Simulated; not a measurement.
# HgSe (F-43m): thermal expansion under pressure

How does compression alter the response of HgSe to heat?

Program: an electronic-structure code. Level of theory: DFT RPBE, scalar-relativistic, plane waves, PAW. Results are calculated unless marked as measured.

## (1) The structure

The structure is cubic, space group F-43m (No. 216). Conventional cell: a = 6.078 Å, b = 6.078 Å, c = 6.078 Å, α = 90.00°, β = 90.00°, γ = 90.00°. Nearest to Hg lie 4 Se at 2.63 Å. Nearest to Se lie 4 Hg at 2.63 Å. Farther neighbours and most contacts between anions are not listed.

## (2) A first coarse run

A cheap single point shows whether the cell is a metal or an insulator and how far it is from rest; that sets the k-mesh and the occupations of what follows.

Input file input.yaml:

```yaml
crystal:
  lattice:
    - [0.0, 3.039, 3.039]
    - [3.039, 0.0, 3.039]
    - [3.039, 3.039, 0.0]
  atoms:
    - { symbol: Hg, position: [0.0, 0.0, 0.0] }
    - { symbol: Se, position: [0.25, 0.25, 0.25] }
kpoints:
  mp_grid: { grid: [6, 6, 6] }
hamiltonian:
  xc: rpbe
scf:
  occupations: { method: gaussian, width: 0.1 }
  lower_state_search: "off"
output:
  forces: true
  stress: true
  eigenvalues: true
```

Launch:

```
dft run input.yaml --threads 8 --pin off --max-ram 16384MiB --backend cpu --events-out ev --progress --plain --runs-dir out
```

Numbers of over 12 decimals in the logs are rounded to 6 here.

Log:

```text
Engine: dft, aarch64-unknown-linux-gnu
Pseudopotentials: kind: paw
Pseudopotential: Hg, paw, valence charge 20, recommended cutoff 420 eV (normal), Hg.paw
Pseudopotential: Se, paw, valence charge 16, recommended cutoff 420 eV (normal), Se.paw
Functional definition: RPBE
  parameter kappa = 0.804
  parameter beta = 0.066725
  exchange = rpbe_x(kappa = kappa, mu = beta*pi^2/3)
  correlation = pbe_c(beta = beta)
Crystal: 2 atoms, lattice volume = 56.133 Å³
Basis set: ecut = 420 eV, 1067 PW (Γ), exchange–correlation on 60×60×60 points (8 copies of the dense FFT grid, shifted against one another)
Bands: 22, of which v1, the nominal top of the filled ones, is band 18 counted from 1 (17 counted from 0)
Symmetry: 24 space group operations
Space group: F-43m (ITA 216), of the structure as read, at distance tolerance 3.8e-5 Å
k-points: 16 of 216 (time reversal used)
Non-local potential: Hg, projectors of the file, l = 0: 3, l = 1: 2, l = 2: 2, l = 3: 1
Non-local potential: Se, projectors of the file, l = 0: 2, l = 1: 2, l = 2: 3, l = 3: 1
PAW form: soft (Blöchl's): semilocal exchange-correlation on the pseudo side does not see the compensation charge
PAW frozen core: Hg, regenerated for the run's functional, and the local potential with it (the file was generated under x = pbe(κ = 0.804, μ = 0.219515), c = pbe(β = 0.066725))
PAW frozen core: Se, regenerated for the run's functional, and the local potential with it (the file was generated under x = pbe(κ = 0.804, μ = 0.219515), c = pbe(β = 0.066725))
PAW one-centre angular grid: Hg, 590 points (default); XC on 64 Gauss nodes
PAW one-centre angular grid: Se, 590 points (default); XC on 64 Gauss nodes
Initial density: superposition of atomic densities (neutral atoms: chi_scale 0, normalization atom), corrected by the library's trained network
Initial wavefunctions: pseudopotential atomic-orbital guess
Functional: x = rpbe, c = pbe(β = 0.066725)
SCF iter   1: F=—  HF=-19303.497496 eV  |F-HF|=—  |Δ(HF+E_count)|=         —  Δρ=2.29e-3  dr2=2.96e-3  ethr=1.77e-3  ⟨swp⟩=5.8  Hψ=1513  notcnv=0
preconditioner: auto → none  [insulator: Δε(μ)=0.901 eV  Ē_g=11.450 eV  σ=0.100 eV  W_gap=0.67  n_scr=14 (ndim 8)  ℏωp=21.0 eV  f_vac=0.193  D(μ)=0.14/eV (n_scr^D=0)  ε∞_Penn≈4.4]
SCF iter   2: F=—  HF=-19303.497744 eV  |F-HF|=—  |Δ(HF+E_count)|=   2.49e-4  Δρ=9.51e-4  dr2=3.95e-4  ethr=8.22e-6  ⟨swp⟩=2.7  Hψ=690  notcnv=0
SCF iter   3: F=—  HF=-19303.497729 eV  |F-HF|=—  |Δ(HF+E_count)|=   1.52e-5  Δρ=4.38e-4  dr2=6.03e-5  ethr=1.10e-6  ⟨swp⟩=2.0  Hψ=526  notcnv=0
SCF iter   4: F=—  HF=-19303.497779 eV  |F-HF|=—  |Δ(HF+E_count)|=   4.97e-5  Δρ=1.13e-4  dr2=7.75e-6  ethr=1.67e-7  ⟨swp⟩=2.2  Hψ=489  notcnv=0
SCF iter   5: F=—  HF=-19303.497781 eV  |F-HF|=—  |Δ(HF+E_count)|=   2.45e-6  Δρ=2.17e-5  dr2=1.82e-7  ethr=2.15e-8  ⟨swp⟩=2.0  Hψ=577  notcnv=0
SCF iter   6: F=-19303.497782 eV  HF=-19303.497782 eV  |F-HF|=4.42e-8  |Δ(HF+E_count)|=   2.69e-7  Δρ=6.95e-6  dr2=1.38e-8  ethr=2.78e-10  ⟨swp⟩=5.4  Hψ=1463  notcnv=0
SCF 1 converged in 6 iterations: F = -19303.497782 eV  dr2 = 1.38e-8
  greatest PAW one-centre occupation: 1.000 electrons in one spin orbital (limit 2), on the Hg atom at site 0 (counted from 0), in its partial waves of l = 0
SCF converged after 6 iterations
Free energy (F): -19303.497782 eV
Harris-Foulkes:  -19303.497782 eV  (|F-HF|=4.42e-8)
Internal energy: -19303.497067 eV  (E = F + TS)
E sigma→0 (E₀):  -19303.497424 eV
Entropy (-TS):   -0.000715 eV (-0.357 meV/atom)
Fermi energy:    9.051013 eV
--- Per-component energies (eV) ---
  E_band       = -864.178891
  E_kinetic    = 722.732437
  E_local      = -5776.254335  (includes V_loc(G=0)·N_el)
  E_nonlocal   = -525.085759
  E_hartree    = 2646.909491
  E_xc         = -325.292138
  E_vxc        = -360.531335  (∫ρ·V_xc dr)
  E_paw        = -11875.408873  (= ΣΔE_a)
  E_vpaw       = -218.856151  (= ΣTr[D̂ρ^β])
  E_aug_tail   = 0.000371  (compensation charges beyond the density's cutoff)
  E_ewald      = -4170.766268
  E_core_change = -0.331993  (= ΣΔE_core)
  E_smearing   = -0.000715  (= −TS)
  E_closure    = 0.000000  (closes the sum)
  Σ components = -19303.497782   (vs F -19303.497782, Δ=0.00e0)
--- Forces (eV/Å), atoms counted from 1 ---
  atom   1  Hg     0.00000000     0.00000000     0.00000000
  atom   2  Se    -0.00000000    -0.00000000     0.00000000
  max |Σ_I F_I| component: 2.78e-17 eV/Å
--- Stress (GPa, compression-positive) ---
        6.771835       0.000000      -0.000000
       -0.000000       6.771835       0.000000
       -0.000000       0.000000       6.771835
  P = ⅓ Tr σ = 6.7718 GPa (67.718 kbar)
--- Band table (eV; the first three rows and the last of 16) ---
  k-point 0: bands = [... 14 lower, 2.5783, 8.2181, 9.0205, 9.0205, 9.0205, 14.5766, 14.5766, 14.5766]
  k-point 1: bands = [... 14 lower, 2.5761, 6.7756, 8.7551, 8.7551, 9.9208, 14.2581, 14.9276, 14.9276]
  k-point 2: bands = [... 14 lower, 2.5979, 4.8660, 8.2745, 8.2745, 10.2555, 15.1926, 15.3224, 15.3224]
  k-point 15: bands = [... 14 lower, 3.1464, 3.7960, 6.4116, 6.6499, 12.4574, 13.3997, 16.3864, 16.9554]
```

The job ended after 1.1 s (8 threads of Arm Neoverse V2, shared host; peak memory 0.37 GiB; 2.5 s of CPU time).

This step gave:

```
pressure          : 6.772 GPa
volume per atom   : 28.07 Å³/atom
gap on the k-mesh : 0 eV
```

The start is under 6.8 GPa at this level and looks like a metal on this mesh.

## (3) Relaxation

The vibrations must be taken about the equilibrium of this functional, not about the starting cell, so the structure is relaxed.

input.yaml, as its differences from that of step 2:

```diff
@@ -9,3 +9,3 @@
 kpoints:
-  mp_grid: { grid: [6, 6, 6] }
+  mp_grid: { grid: [12, 12, 12] }
 hamiltonian:
@@ -19 +19,6 @@
   eigenvalues: true
+relax:
+  adjacent_minimum: "off"
+  f_tol: 0.005
+  max_steps: 80
+  cell: { stress_tol: 0.05 }
```

Log:

```text
[...]
Crystal: 2 atoms, lattice volume = 56.133 Å³
Basis set: ecut = 420 eV, 1067 PW (Γ), exchange–correlation on 60×60×60 points (8 copies of the dense FFT grid, shifted against one another)
Bands: 22, of which v1, the nominal top of the filled ones, is band 18 counted from 1 (17 counted from 0)
Symmetry: 24 space group operations
[...]
k-points: 72 of 1728 (time reversal used)
[...]
SCF iter   1: F=—  HF=-19303.504830 eV  |F-HF|=—  |Δ(HF+E_count)|=         —  Δρ=2.29e-3  dr2=3.02e-3  ethr=1.77e-3  ⟨swp⟩=5.5  Hψ=6788  notcnv=0
[...]
SCF iter   6: F=-19303.505084 eV  HF=-19303.505084 eV  |F-HF|=4.80e-8  |Δ(HF+E_count)|=   2.30e-7  Δρ=7.37e-6  dr2=1.48e-8  ethr=2.78e-10  ⟨swp⟩=5.2  Hψ=6387  notcnv=0
SCF 1 converged in 6 iterations: F = -19303.505084 eV  dr2 = 1.48e-8
[...]
relax step   1: F+E_penalty+E_count = -19303.50508384 eV  Δ(F+E_penalty+E_count) = +0.000e0 eV  max|allowed force component| = 9.252e-17 eV/Å  Δτ_max = 0.0000 Å  P = +6.719 GPa  Ω = 56.133 Å³  (6 SCF iters, dr2 threshold 1.00e-7 eV, accepted)
Crystal: 2 atoms, lattice volume = 64.750 Å³
Basis set: ecut = 420 eV, 1243 PW (Γ), exchange–correlation on 60×60×60 points (8 copies of the dense FFT grid, shifted against one another)
[...]
iter 1 solved again at ethr=1.22e-5 eV; its pass at ethr=3.10e-3 eV (dr2=4.39e-3 eV) is discarded
[...]
SCF iter   6: F=-19303.649999 eV  HF=-19303.649999 eV  |F-HF|=9.21e-8  |Δ(HF+E_count)|=   1.98e-6  Δρ=8.84e-6  dr2=4.58e-8  ethr=5.56e-10  ⟨swp⟩=7.3  Hψ=8565  notcnv=0
SCF 2 converged in 6 iterations: F = -19303.649999 eV  dr2 = 4.58e-8
relax step   2: F+E_penalty+E_count = -19303.64999883 eV  Δ(F+E_penalty+E_count) = -1.449e-1 eV  max|allowed force component| = 2.313e-17 eV/Å  Δτ_max = 0.0000 Å  P = -0.326 GPa  Ω = 64.750 Å³  energy of the carried Pulay correction = -1.492e-3 eV  (6 SCF iters, dr2 threshold 2.00e-7 eV, accepted)
Crystal: 2 atoms, lattice volume = 64.293 Å³
[...]
SCF iter   3: F=-19303.650651 eV  HF=-19303.650651 eV  |F-HF|=6.89e-8  |Δ(HF+E_count)|=   3.37e-7  Δρ=1.59e-5  dr2=1.49e-7  ethr=5.56e-10  ⟨swp⟩=5.1  Hψ=8261  notcnv=0
SCF 3 converged in 3 iterations: F = -19303.650651 eV  dr2 = 1.49e-7
relax step   3: F+E_penalty+E_count = -19303.65065116 eV  Δ(F+E_penalty+E_count) = -6.523e-4 eV  max|allowed force component| = 3.469e-17 eV/Å  Δτ_max = 0.0000 Å  P = -0.078 GPa  Ω = 64.293 Å³  energy of the carried Pulay correction = -1.418e-3 eV  (3 SCF iters, dr2 threshold 2.00e-7 eV, accepted)
[...]
relax step   4: F+E_penalty+E_count = -19303.65070688 eV  Δ(F+E_penalty+E_count) = -5.572e-5 eV  max|allowed force component| = 4.048e-17 eV/Å  Δτ_max = 0.0000 Å  P = -0.004 GPa  Ω = 64.160 Å³  energy of the carried Pulay correction = -1.396e-3 eV  (4 SCF iters, dr2 threshold 1.51e-8 eV, accepted)
Basis set: ecut = 420 eV, 1243 PW (Γ), exchange–correlation on 64×64×64 points (8 copies of the dense FFT grid, shifted against one another)
[...]
SCF iter   8: F=-19303.651704 eV  HF=-19303.651704 eV  |F-HF|=4.00e-11  |Δ(HF+E_count)|=   3.27e-9  Δρ=5.07e-8  dr2=1.31e-12  ethr=1.00e-12  ⟨swp⟩=6.8  Hψ=7092  notcnv=0
SCF 5 converged in 8 iterations: F = -19303.651704 eV  dr2 = 1.31e-12
relax step   5: F+E_penalty+E_count = -19303.65170373 eV  Δ(F+E_penalty+E_count) = -9.969e-4 eV  max|allowed force component| = 5.204e-17 eV/Å  Δτ_max = 0.0000 Å  P = -0.016 GPa  Ω = 64.160 Å³  stress off target by 1.62e-2 GPa  SCF on the basis re-selected at this cell (its energy is not comparable with the rows above)  (8 SCF iters)
basis re-selected at this cell: Δ(F+E_penalty+E_count) = -9.969e-4 eV, ΔP = -0.012 GPa vs the last step (what re-selecting the basis moved, of the pressure what is left beyond the Pulay correction that the steps carried, after the strain that the cell walked since its last selection, with what the two solves' SCF thresholds leave and, on support functions, any second-order correction that the steps lacked; it is no measure of the basis error at this ecutwfc). The dense FFT grid was sized anew with the basis: this SCF ran on 32×32×32 points, the steps before it on 30×30×30, so part of this shift can come from that change (see relax.cell in the input reference). [rest of the remark cut]
SCF converged after 8 iterations
Free energy (F): -19303.651704 eV
[...]
Internal energy: -19303.651532 eV  (E = F + TS)
E sigma→0 (E₀):  -19303.651618 eV
Entropy (-TS):   -0.000172 eV (-0.086 meV/atom)
Fermi energy:    7.021492 eV
[...]
--- Stress (GPa, compression-positive) ---
       -0.016230      -0.000000      -0.000000
       -0.000000      -0.016230       0.000000
       -0.000000       0.000000      -0.016230
  P = ⅓ Tr σ = -0.0162 GPa (-0.162 kbar)
--- Band table (eV; the first three rows and the last of 72) ---
  k-point 0: bands = [... 14 lower, 1.0018, 5.9753, 6.9417, 6.9417, 6.9417, 12.6442, 12.6442, 12.6442]
  k-point 1: bands = [... 14 lower, 1.0011, 5.5536, 6.8867, 6.8867, 7.2746, 12.4604, 12.7280, 12.7280]
  k-point 2: bands = [... 14 lower, 1.0009, 4.8137, 6.7419, 6.7419, 7.7256, 12.2735, 12.9344, 12.9344]
  k-point 71: bands = [... 14 lower, 1.4259, 2.4029, 4.8928, 5.0420, 10.1787, 12.3254, 13.0353, 14.7423]
--- Relaxed structure (4 steps of the walk, 4 accepted, 1 SCFs on fresh bases) ---
  F+E_penalty+E_count = -19303.65170373 eV   max|allowed force component| = 5.204e-17 eV/Å   (the final SCF, on the basis selected at the relaxed cell)
  cell:  # Å, volume = 64.1599 Å³
    - [0, 3.177444, 3.177444]
    - [3.177444, 0, 3.177444]
    - [3.177444, 3.177444, 0]
  atoms:
    - { symbol: Hg, position: [0, 0, 0] }
    - { symbol: Se, position: [0.25, 0.25, 0.25] }
```

Run time: 5.4 s. Hardware: 8 threads; peak memory 0.52 GiB.

Relaxation path:

| step | energy less that of the first step (eV) | largest force component (eV/Å) | pressure (GPa) | volume (Å³) |
| --- | --- | --- | --- | --- |
| 1 | 0.0000 | 0.0000 | 6.72 | 56.13 |
| 2 | -0.1449 | 0.0000 | -0.33 | 64.75 |
| 3 | -0.1456 | 0.0000 | -0.08 | 64.29 |
| 4 | -0.1456 | 0.0000 | 0.00 | 64.16 |
| 5* | -0.1466 | 0.0000 | -0.02 | 64.16 |

Relaxation steps marked * repeat the geometry before them on a plane-wave basis chosen anew for their cell, so energy and pressure can jump there.

The run keeps the 24 symmetry operations that it works with, so distortions that break them were not tested.

| conventional cell, symmetrised | before | after | change |
| --- | --- | --- | --- |
| a (Å) | 6.078 | 6.355 | +4.6 % |
| b (Å) | 6.078 | 6.355 | +4.6 % |
| c (Å) | 6.078 | 6.355 | +4.6 % |
| volume (Å³/atom) | 28.07 | 32.08 | +14.3 % |

The relaxed structure:

```xyz
2
Lattice="0.0000 3.1774 3.1774 3.1774 0.0000 3.1774 3.1774 3.1774 0.0000" Properties=species:S:1:pos:R:3 pbc="T T T"
Hg    0.0000    0.0000    0.0000
Se    1.5887    1.5887    1.5887
```

Numbers from this step:

- pressure: -0.01623 GPa
- volume per atom: 32.08 Å³/atom

The relaxation ends with a pressure of -0.02 GPa.

(Part 1 of 4 ends here.)

[Logs are printed without paths, hosts, clocks, repeated set-up lines and the standing remarks that a program may print on its own settings, such as how far it seeks lower states.]

[Hosts, paths, dates, database ids (printed as entryN), source tags and the programs' standing remarks are cut or masked in the printed files.]

[A step with changed settings may run another functional than the one named; its input shows which.]
